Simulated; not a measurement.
## The substitutional impurity Bi_Ga in GaN (F-43m) at charge 0

Wanted: the geometry of Bi_Ga at charge 0 in GaN (F-43m), and the states that it brings. We take a cell of 54 host atoms with 1 Ga taken out and 1 Bi put in.

Calculated with an electronic-structure code; plane-wave PAW DFT, r2SCAN; relaxation and single points of a defect supercell.

## (1) Set-up

The cell holds 54 atoms: 26 Ga, 27 N and 1 Bi. Cell: a = 9.542 Å, b = 9.542 Å, c = 9.542 Å, α = 60.0°, β = 60.0°, γ = 60.0°. It derives from GaN (space group F-43m). Nearest the centre at fractional (0.333, 0.667, 0.667): Bi35 at 0.00 Å, N30 at 1.95 Å, N18 at 1.95 Å, N34 at 1.95 Å, N36 at 1.95 Å, Ga33 at 3.18 Å, Ga17 at 3.18 Å, Ga29 at 3.18 Å.

Coordinates:

```xyz
54
Lattice="0.0000 6.7473 6.7473 6.7473 0.0000 6.7473 6.7473 6.7473 0.0000" Properties=species:S:1:pos:R:3 pbc="T T T"
Ga    0.0000    0.0000    0.0000
N     1.1245    1.1245    1.1245
Ga    2.2491    2.2491    0.0000
N     3.3736    3.3736    1.1245
Ga    4.4982    4.4982    0.0000
N     5.6227    5.6227    1.1245
Ga    2.2491    0.0000    2.2491
N     3.3736    1.1245    3.3736
Ga    4.4982    2.2491    2.2491
N     5.6227    3.3736    3.3736
Ga    6.7473    4.4982    2.2491
N     7.8718    5.6227    3.3736
Ga    4.4982    0.0000    4.4982
N     5.6227    1.1245    5.6227
Ga    6.7473    2.2491    4.4982
N     7.8718    3.3736    5.6227
Ga    8.9964    4.4982    4.4982
N    10.1209    5.6227    5.6227
Ga    0.0000    2.2491    2.2491
N     1.1245    3.3736    3.3736
Ga    2.2491    4.4982    2.2491
N     3.3736    5.6227    3.3736
Ga    4.4982    6.7473    2.2491
N     5.6227    7.8718    3.3736
Ga    2.2491    2.2491    4.4982
N     3.3736    3.3736    5.6227
Ga    4.4982    4.4982    4.4982
N     5.6227    5.6227    5.6227
Ga    6.7473    6.7473    4.4982
N     7.8718    7.8718    5.6227
Ga    4.4982    2.2491    6.7473
N     5.6227    3.3736    7.8718
Ga    6.7473    4.4982    6.7473
N     7.8718    5.6227    7.8718
Bi    8.9964    6.7473    6.7473
N    10.1209    7.8718    7.8718
Ga    0.0000    4.4982    4.4982
N     1.1245    5.6227    5.6227
Ga    2.2491    6.7473    4.4982
N     3.3736    7.8718    5.6227
Ga    4.4982    8.9964    4.4982
N     5.6227   10.1209    5.6227
Ga    2.2491    4.4982    6.7473
N     3.3736    5.6227    7.8718
Ga    4.4982    6.7473    6.7473
N     5.6227    7.8718    7.8718
Ga    6.7473    8.9964    6.7473
N     7.8718   10.1209    7.8718
Ga    4.4982    4.4982    8.9964
N     5.6227    5.6227   10.1209
Ga    6.7473    6.7473    8.9964
N     7.8718    7.8718   10.1209
Ga    8.9964    8.9964    8.9964
N    10.1209   10.1209   10.1209
```

The host's dielectric constants go in as inputs: 6.00 for the electrons alone, 10.56 with the ions, computed on the host (DFPT, PBEsol, on the r2SCAN cell), and a cell off the functional's own equilibrium shifts the ionic part.

The cell's shortest repeat is 9.5 Å.

## (2) Geometry, r2SCAN

Random displacements of about 0.05 Å break the site symmetry at the start, so that the relaxation can reach a distorted minimum if there is one. Forces are taken on a 2×2×2 shifted mesh.

The input, q0.relax/input.yaml:

```yaml
crystal:
  lattice:
    - [0.0, 6.74729083, 6.74729083]
    - [6.74729083, 0.0, 6.74729083]
    - [6.74729083, 6.74729083, 0.0]
  atoms:
    - { symbol: Ga, position: [0.0, 0.0, 0.0] }
    - { symbol: "N", position: [0.08333333, 0.08333333, 0.08333333] }
    - { symbol: Ga, position: [0.0, 0.0, 0.33333333] }
    - { symbol: "N", position: [0.08333333, 0.08333333, 0.41666667] }
    - { symbol: Ga, position: [0.0, 0.0, 0.66666667] }
    - { symbol: "N", position: [0.08333333, 0.08333333, 0.75] }
    - { symbol: Ga, position: [0.0, 0.33333333, 0.0] }
    - { symbol: "N", position: [0.08333333, 0.41666667, 0.08333333] }
    - { symbol: Ga, position: [0.0, 0.33333333, 0.33333333] }
    - { symbol: "N", position: [0.08333333, 0.41666667, 0.41666667] }
    - { symbol: Ga, position: [0.0, 0.33333333, 0.66666667] }
    - { symbol: "N", position: [0.08333333, 0.41666667, 0.75] }
    - { symbol: Ga, position: [0.0, 0.66666667, 0.0] }
    - { symbol: "N", position: [0.08333333, 0.75, 0.08333333] }
    - { symbol: Ga, position: [0.0, 0.66666667, 0.33333333] }
    - { symbol: "N", position: [0.08333333, 0.75, 0.41666667] }
    - { symbol: Ga, position: [0.0, 0.66666667, 0.66666667] }
    - { symbol: "N", position: [0.08333333, 0.75, 0.75] }
    - { symbol: Ga, position: [0.33333333, 0.0, 0.0] }
    - { symbol: "N", position: [0.41666667, 0.08333333, 0.08333333] }
    - { symbol: Ga, position: [0.33333333, 0.0, 0.33333333] }
    - { symbol: "N", position: [0.41666667, 0.08333333, 0.41666667] }
    - { symbol: Ga, position: [0.33333333, 0.0, 0.66666667] }
    - { symbol: "N", position: [0.41666667, 0.08333333, 0.75] }
    - { symbol: Ga, position: [0.33333333, 0.33333333, 0.0] }
    - { symbol: "N", position: [0.41666667, 0.41666667, 0.08333333] }
    - { symbol: Ga, position: [0.33333333, 0.33333333, 0.33333333] }
    - { symbol: "N", position: [0.41666667, 0.41666667, 0.41666667] }
    - { symbol: Ga, position: [0.33333333, 0.33333333, 0.66666667] }
    - { symbol: "N", position: [0.41666667, 0.41666667, 0.75] }
    - { symbol: Ga, position: [0.33333333, 0.66666667, 0.0] }
    - { symbol: "N", position: [0.41666667, 0.75, 0.08333333] }
    - { symbol: Ga, position: [0.33333333, 0.66666667, 0.33333333] }
    - { symbol: "N", position: [0.41666667, 0.75, 0.41666667] }
    - { symbol: Bi, position: [0.33333333, 0.66666667, 0.66666667] }
    - { symbol: "N", position: [0.41666667, 0.75, 0.75] }
    - { symbol: Ga, position: [0.66666667, 0.0, 0.0] }
    - { symbol: "N", position: [0.75, 0.08333333, 0.08333333] }
    - { symbol: Ga, position: [0.66666667, 0.0, 0.33333333] }
    - { symbol: "N", position: [0.75, 0.08333333, 0.41666667] }
    - { symbol: Ga, position: [0.66666667, 0.0, 0.66666667] }
    - { symbol: "N", position: [0.75, 0.08333333, 0.75] }
    - { symbol: Ga, position: [0.66666667, 0.33333333, 0.0] }
    - { symbol: "N", position: [0.75, 0.41666667, 0.08333333] }
    - { symbol: Ga, position: [0.66666667, 0.33333333, 0.33333333] }
    - { symbol: "N", position: [0.75, 0.41666667, 0.41666667] }
    - { symbol: Ga, position: [0.66666667, 0.33333333, 0.66666667] }
    - { symbol: "N", position: [0.75, 0.41666667, 0.75] }
    - { symbol: Ga, position: [0.66666667, 0.66666667, 0.0] }
    - { symbol: "N", position: [0.75, 0.75, 0.08333333] }
    - { symbol: Ga, position: [0.66666667, 0.66666667, 0.33333333] }
    - { symbol: "N", position: [0.75, 0.75, 0.41666667] }
    - { symbol: Ga, position: [0.66666667, 0.66666667, 0.66666667] }
    - { symbol: "N", position: [0.75, 0.75, 0.75] }
  host:
    repeats: [3, 3, 3]
    atoms:
      - { symbol: Ga, position: [0.0, 0.0, 0.0] }
      - { symbol: "N", position: [0.25, 0.25, 0.25] }
basis:
  ecutwfc: 500
  xc_grid: 2
hamiltonian:
  xc: r2scan
  pseudopotentials: { kind: paw, paw: { folder: soft_1 } }
kpoints:
  mp_grid: { grid: [2, 2, 2], shift: [0.5, 0.5, 0.5] }
scf:
  occupations: { method: fixed }
  max_iter: 80
output:
  forces: true
  charged_corrections:
    epsilon: 6.0
    static_epsilon: 10.56
    defect_position: [0.333333, 0.666667, 0.666667]
relax:
  f_tol: 0.02
  max_steps: 80
  random_displacement: { amplitude: 0.05, seed: 9686 }
checkpoint:
  write: "../q0.relax.run"
  compress: false
  write_wavefunctions: true
  write_every: 100000
```

On the command line:

```console
> dft run input.yaml --threads 4 --pin off --max-ram 7536MiB --backend cpu --events-out ev --progress --plain --runs-dir out
```

Numbers of over 12 decimals in the logs are rounded to 6 here.

Log:

```text
[... repeated set-up lines and file paths are left out, and long positions are rounded to six places ...]
Engine: dft, aarch64-unknown-linux-gnu
Pseudopotentials: kind: paw
Pseudopotential: Ga, paw, valence charge 13, recommended cutoff 500 eV (meta_gga), soft_1/Ga.paw
Pseudopotential: N, paw, valence charge 5, recommended cutoff 500 eV (meta_gga), soft_1/N.paw
Pseudopotential: Bi, paw, valence charge 15, recommended cutoff 500 eV (meta_gga), soft_1/Bi.paw
Functional definition: r2SCAN
  parameter k0 = 0.174
  parameter k1 = 0.065
  parameter a1 = 4.9479
  exchange = r2scan_x(k0 = k0, k1 = k1, a1 = a1)
  correlation = r2scan_c
Crystal: 54 atoms, lattice volume = 614.353 Å³
Basis set: ecut = 500 eV, 15593 PW (Γ), exchange–correlation on 144×144×144 points (8 copies of the dense FFT grid, shifted against one another)
Bands: 298, of which v1, the nominal top of the filled ones, is band 244 counted from 1 (243 counted from 0)
Symmetry: 1 space group operations
k-points: 4 of 8 (time reversal used)
Non-local potential: Ga, projectors of the file, l = 0: 2, l = 1: 2, l = 2: 3, l = 3: 1
Non-local potential: N, projectors of the file, l = 0: 2, l = 1: 2, l = 2: 1
Non-local potential: Bi, projectors of the file, l = 0: 2, l = 1: 2, l = 2: 2, l = 3: 1
PAW form: soft (Blöchl's): semilocal exchange-correlation on the pseudo side does not see the compensation charge
PAW frozen core: Ga, regenerated for the run's functional (the file was generated under x = pbe(κ = 0.804, μ = 0.219515), c = pbe(β = 0.066725))
PAW frozen core: N, regenerated for the run's functional (the file was generated under x = pbe(κ = 0.804, μ = 0.219515), c = pbe(β = 0.066725))
PAW frozen core: Bi, regenerated for the run's functional (the file was generated under x = pbe(κ = 0.804, μ = 0.219515), c = pbe(β = 0.066725))
PAW one-centre angular grid: Ga, 590 points (default); XC on 160 Gauss nodes
PAW one-centre angular grid: N, 302 points (default); XC on 160 Gauss nodes
PAW one-centre angular grid: Bi, 590 points (default); XC on 160 Gauss nodes
Initial density: superposition of atomic densities (chi_scale 0.1, normalization cell, long waves kept (reshape's long-wave potential 0.04 eV rms))
Initial wavefunctions: pseudopotential atomic-orbital guess
Functional: x = r2scan, c = r2scan; τ floored in thin density (d = 2e-4 eV/Å³)
SCF iter   1: F=—  HF=-121389.553077 eV  |F-HF|=—  |Δ(HF+E_count)|=         —  Δρ=1.16e-1  dr2=7.08e1  dr2_τ=8.14e0  ethr=3.10e-3  ⟨swp⟩=5.0  Hψ=3922  notcnv=0  defer=200
preconditioner: auto → Resta (q_TF=auto, 2.626 Å⁻¹)  ε∞=4.4  [insulator: Δε(μ)=0.708 eV  Ē_g=17.993 eV  n_scr=168 (ndim 8)  ℏωp=33.1 eV  f_vac=0.000  ε∞_Penn≈4.4]
SCF iter   2: F=—  HF=-121374.418353 eV  |F-HF|=—  |Δ(HF+E_count)|=    1.51e1  Δρ=5.10e-2  dr2=9.24e0  dr2_τ=1.05e0  ethr=3.10e-3  ⟨swp⟩=3.0  Hψ=2294  notcnv=0  defer=206
SCF iter   3: F=—  HF=-121375.353650 eV  |F-HF|=—  |Δ(HF+E_count)|=   9.35e-1  Δρ=1.82e-2  dr2=1.52e0  dr2_τ=1.00e-1  ethr=1.89e-3  ⟨swp⟩=2.0  Hψ=1338  notcnv=0  defer=206
SCF iter   4: F=—  HF=-121375.298365 eV  |F-HF|=—  |Δ(HF+E_count)|=   5.53e-2  Δρ=4.38e-3  dr2=1.12e-1  dr2_τ=1.34e-2  ethr=3.12e-4  ⟨swp⟩=3.0  Hψ=1323  notcnv=0  defer=208
SCF iter   5: F=—  HF=-121375.317085 eV  |F-HF|=—  |Δ(HF+E_count)|=   1.87e-2  Δρ=2.62e-3  dr2=3.48e-2  dr2_τ=4.15e-3  ethr=2.30e-5  ⟨swp⟩=3.0  Hψ=2196  notcnv=0  defer=208
SCF iter   6: F=—  HF=-121375.317103 eV  |F-HF|=—  |Δ(HF+E_count)|=   1.75e-5  Δρ=8.84e-4  dr2=4.61e-3  dr2_τ=9.27e-5  ethr=7.12e-6  ⟨swp⟩=2.0  Hψ=1413  notcnv=0  defer=208
SCF iter   7: F=—  HF=-121375.317073 eV  |F-HF|=—  |Δ(HF+E_count)|=   2.95e-5  Δρ=2.12e-4  dr2=2.77e-4  dr2_τ=1.47e-5  ethr=9.44e-7  ⟨swp⟩=2.0  Hψ=1963  notcnv=0  defer=208
SCF iter   8: F=—  HF=-121375.317037 eV  |F-HF|=—  |Δ(HF+E_count)|=   3.59e-5  Δρ=5.78e-5  dr2=1.62e-5  dr2_τ=5.42e-7  ethr=5.67e-8  ⟨swp⟩=2.0  Hψ=1945  notcnv=0  defer=208
SCF iter   9: F=-121375.317041 eV  HF=-121375.317043 eV  |F-HF|=1.70e-6  |Δ(HF+E_count)|=   5.54e-6  Δρ=1.71e-5  dr2=1.66e-6  dr2_τ=1.96e-7  ethr=2.05e-9  ⟨swp⟩=4.0  Hψ=3632  notcnv=0
SCF 1 converged in 9 iterations: F = -121375.317041 eV  dr2 = 1.66e-6
  greatest PAW one-centre occupation: 0.994 electrons in one spin orbital (limit 2), on the Ga atom at site 46 (counted from 0), in its partial waves of l = 2
relax step   1: F+E_penalty+E_count = -121375.31704111 eV  Δ(F+E_penalty+E_count) = +0.000e0 eV  max|allowed force component| = 4.214e0 eV/Å  Δτ_max = 0.0000 Å  (9 SCF iters, dr2 threshold 1.00e-5 eV, accepted)
[... the SCF cycles and remarks between the steps are left out from here to the last step ...]
relax step   2: F+E_penalty+E_count = -121378.83726252 eV  Δ(F+E_penalty+E_count) = -3.520e0 eV  max|allowed force component| = 1.479e0 eV/Å  Δτ_max = 0.1974 Å  (7 SCF iters, dr2 threshold 1.00e-4 eV, accepted)
relax step   3: F+E_penalty+E_count = -121379.57176400 eV  Δ(F+E_penalty+E_count) = -7.345e-1 eV  max|allowed force component| = 2.544e-1 eV/Å  Δτ_max = 0.1229 Å  (6 SCF iters, dr2 threshold 1.00e-4 eV, accepted)
relax step   4: F+E_penalty+E_count = -121379.58982153 eV  Δ(F+E_penalty+E_count) = -1.806e-2 eV  max|allowed force component| = 5.583e-2 eV/Å  Δτ_max = 0.0259 Å  (6 SCF iters, dr2 threshold 4.04e-6 eV, accepted)
SCF iter   1: F=—  HF=-121379.590383 eV  |F-HF|=—  |Δ(HF+E_count)|=         —  Δρ=6.76e-4  dr2=1.62e-3  dr2_τ=4.89e-3  ethr=2.87e-6  ⟨swp⟩=5.0  Hψ=2712  notcnv=0  defer=208
SCF iter   2: F=—  HF=-121379.591506 eV  |F-HF|=—  |Δ(HF+E_count)|=   1.12e-3  Δρ=3.38e-4  dr2=3.16e-4  dr2_τ=1.91e-5  ethr=3.32e-7  ⟨swp⟩=2.0  Hψ=2286  notcnv=0  defer=208
SCF iter   3: F=—  HF=-121379.591496 eV  |F-HF|=—  |Δ(HF+E_count)|=   9.84e-6  Δρ=1.22e-4  dr2=6.72e-5  dr2_τ=7.94e-6  ethr=6.48e-8  ⟨swp⟩=2.0  Hψ=1858  notcnv=0  defer=194
SCF iter   4: F=—  HF=-121379.591439 eV  |F-HF|=—  |Δ(HF+E_count)|=   5.72e-5  Δρ=3.20e-5  dr2=4.94e-6  dr2_τ=4.29e-7  ethr=1.38e-8  ⟨swp⟩=2.0  Hψ=1952  notcnv=0  defer=194
SCF iter   5: F=—  HF=-121379.591440 eV  |F-HF|=—  |Δ(HF+E_count)|=   1.62e-6  Δρ=1.01e-5  dr2=6.36e-7  dr2_τ=6.87e-8  ethr=1.01e-9  ⟨swp⟩=2.0  Hψ=1974  notcnv=0  defer=194
SCF iter   6: F=-121379.591440 eV  HF=-121379.591440 eV  |F-HF|=2.66e-8  |Δ(HF+E_count)|=   6.90e-8  Δρ=3.37e-6  dr2=6.29e-8  dr2_τ=6.94e-9  ethr=2.05e-11  ⟨swp⟩=4.0  Hψ=4019  notcnv=0
SCF 5 converged in 6 iterations: F = -121379.591440 eV  dr2 = 6.29e-8
relax step   5: F+E_penalty+E_count = -121379.59144042 eV  Δ(F+E_penalty+E_count) = -1.619e-3 eV  max|allowed force component| = 4.541e-3 eV/Å  Δτ_max = 0.0109 Å  (6 SCF iters, accepted)
NSCF: frozen V_eff on 4 k-points
the band table was solved once a step of the walk had ended and its energy, with any forces and stress, was formed, with the checks that follow a solve (4683 applications of the Hamiltonian). They found nothing against the state; [...]
iter 1 solved again at ethr=1.29e-11 eV; its pass at ethr=3.10e-3 eV (dr2=6.30e-8 eV) is discarded
SCF iter   1: F=—  HF=-121379.591440 eV  |F-HF|=—  |Δ(HF+E_count)|=         —  Δρ=3.37e-6  dr2=6.28e-8  dr2_τ=6.93e-9  ethr=1.29e-11  ⟨swp⟩=1.0  Hψ=3312  notcnv=0
SCF iter   2: F=-121379.591440 eV  HF=-121379.591440 eV  |F-HF|=7.42e-9  |Δ(HF+E_count)|=  4.37e-10  Δρ=1.51e-6  dr2=1.22e-8  dr2_τ=1.19e-9  ethr=1.29e-11  ⟨swp⟩=3.0  Hψ=3160  notcnv=0
SCF 6 converged in 2 iterations: F = -121379.591440 eV  dr2 = 1.22e-8
NSCF: frozen V_eff on 4 k-points
the band table was solved once a step of the walk had ended and its energy, with any forces and stress, was formed, with the checks that follow a solve (3565 applications of the Hamiltonian). They found nothing against the state; [...]
SCF converged after 2 iterations
Free energy (F): -121379.591440 eV
Harris-Foulkes:  -121379.591440 eV  (|F-HF|=7.42e-9)
Internal energy: -121379.591440 eV  (E = F + TS)
E sigma→0 (E₀):  -121379.591440 eV
Fermi energy:    11.732125 eV
--- Per-component energies (eV) ---
  E_band       = -306.996602
  E_kinetic    = 6659.516682
  E_local      = -37772.858387  (includes V_loc(G=0)·N_el)
  E_nonlocal   = -931.901451
  E_hartree    = 23740.612934
  E_xc         = -3222.253062
  E_vxc        = -3879.723791  (∫ρ·V_xc dr)
  E_paw        = -66493.406986  (= ΣΔE_a)
  E_vpaw       = -12076.398836  (= ΣTr[D̂ρ^β])
  E_aug_tail   = 0.000580  (compensation charges beyond the density's cutoff)
  E_vtau       = 213.142514  (kinetic-family band-sum trace: ∫τ·v_τ [+ j·A + Jᵃ·Aᵃ] dr)
  E_ewald      = -43342.399165
  E_core_change = -16.902587  (= ΣΔE_core)
  E_smearing   = -0.000000  (= −TS)
  E_closure    = 0.000000  (closes the sum)
  Σ components = -121379.591440   (vs F -121379.591440, Δ=0.00e0)
--- Forces (eV/Å), atoms counted from 1 ---
  atom   1  Ga     0.00063618    -0.00036851    -0.00050120
  atom   2  N     -0.00014235    -0.00025285    -0.00012334
  [... 14 atoms left out ...]
  atom  17  Ga     0.00017194     0.00089173    -0.00006745
  atom  18  N      0.00190539    -0.00031062     0.00107433
  [... 6 atoms left out ...]
  atom  25  Ga     0.00009471     0.00041416     0.00064929
  [... 3 atoms left out ...]
  atom  29  Ga    -0.00009599    -0.00099074     0.00051394
  atom  30  N      0.00160123     0.00127708     0.00221927
  [... 2 atoms left out ...]
  atom  33  Ga    -0.00011582     0.00105176    -0.00028151
  atom  34  N      0.00037482     0.00216566     0.00184473
  atom  35  Bi    -0.00232180    -0.00283181    -0.00463364
  atom  36  N     -0.00006238     0.00025209     0.00186637
  [... 10 atoms left out ...]
  atom  47  Ga    -0.00029379     0.00006368    -0.00088977
  [... 7 atoms left out ...]
  max |Σ_I F_I| component: 4.34e-3 eV/Å
--- Band table (eV) ---
  k-point 0: bands = ["-12.5114", "-12.5113", "-12.5111", "-12.4033", [... 290 left out ...] "19.2365", "19.5356", "19.8589", "19.8593"]
  k-point 1: bands = ["-12.5114", "-12.5112", "-12.5111", "-12.4033", [... 290 left out ...] "18.9928", "19.2393", "19.5389", "19.6258"]
  [... further k-points left out ...]
--- Relaxed structure (5 steps of the walk, 5 accepted, 0 SCFs on fresh bases) ---
  F+E_penalty+E_count = -121379.59144042 eV   max|allowed force component| = 4.541e-3 eV/Å
  atoms:
    - { symbol: Ga, position: [-8.017025036706135e-5, 0.000789, -0.000326] }
    - { symbol: N, position: [0.083536, 0.084023, 0.082907] }
    [... 14 atoms left out ...]
    - { symbol: Ga, position: [-0.005646, 0.667683, 0.666560] }
    - { symbol: N, position: [0.046406, 0.763089, 0.761990] }
    [... 6 atoms left out ...]
    - { symbol: Ga, position: [0.333487, 0.328483, 0.004835] }
    [... 3 atoms left out ...]
    - { symbol: Ga, position: [0.333509, 0.328496, 0.666569] }
    - { symbol: N, position: [0.428950, 0.380459, 0.762015] }
    [... 2 atoms left out ...]
    - { symbol: Ga, position: [0.333493, 0.667699, 0.327380] }
    - { symbol: N, position: [0.428932, 0.763167, 0.379324] }
    - { symbol: Bi, position: [0.333311, 0.667402, 0.666257] }
    - { symbol: N, position: [0.428868, 0.763061, 0.761958] }
    [... 10 atoms left out ...]
    - { symbol: Ga, position: [0.671785, 0.328477, 0.666554] }
    [... 7 atoms left out ...]
```

Elapsed: 4.5 min, on 4 threads of Arm Neoverse V2, shared host; peak memory 5.3 GiB.

The steps of the relaxation:

| step | energy less that of the first step (eV) | largest force component (eV/Å) |
| --- | --- | --- |
| 1 | 0.0000 | 4.2144 |
| 2 | -3.5202 | 1.4791 |
| 3 | -4.2547 | 0.2544 |
| 4 | -4.2728 | 0.0558 |
| 5 | -4.2744 | 0.0045 |

The atoms that moved most (Å, from the sites as typed, ahead of the random displacement, the mean shift of all atoms taken out):

| atom | dx | dy | dz | length |
| --- | --- | --- | --- | --- |
| N34 | -0.166 | -0.166 | 0.167 | 0.288 |
| N30 | -0.166 | 0.167 | -0.166 | 0.288 |
| N18 | 0.166 | -0.166 | -0.166 | 0.287 |
| N36 | 0.166 | 0.166 | 0.166 | 0.287 |
| Ga21 | -0.003 | -0.037 | 0.037 | 0.052 |
| Ga47 | -0.036 | 0.037 | -0.003 | 0.052 |
| Ga25 | -0.003 | 0.036 | -0.037 | 0.052 |
| Ga13 | 0.036 | -0.003 | -0.036 | 0.052 |

The largest force component ends at 0.0045 eV/Å, within the tolerance of 0.02 eV/Å. The energy fell by 4.27 eV, counted from the randomly displaced start.

Neighbours of Bi35 at the end:

| atom | distance (Å) |
| --- | --- |
| N18 | 2.235 |
| N36 | 2.235 |
| N34 | 2.236 |
| N30 | 2.236 |
| Ga33 | 3.231 |
| Ga29 | 3.231 |
| Ga17 | 3.232 |
| Ga51 | 3.232 |
| Ga47 | 3.232 |
| Ga53 | 3.232 |
| Ga25 | 3.232 |
| Ga21 | 3.232 |
| Ga5 | 3.232 |
| Ga23 | 3.233 |
| Ga31 | 3.233 |
| Ga13 | 3.233 |

[end of part 1 of 2]

[Logs are printed without paths, hosts, clocks, repeated set-up lines and the standing remarks that a program may print on its own settings, such as how far it seeks lower states.]

[Hosts, paths, dates, database ids (printed as entryN), source tags and the programs' standing remarks are cut or masked in the printed files.]

[A defect's name tells the site on which it was built; relaxed atoms can leave that site.]

[For some hosts the program warned that the k-mesh of the response run may be too coarse for force constants and the static dielectric constant; such warnings are not shown here.]
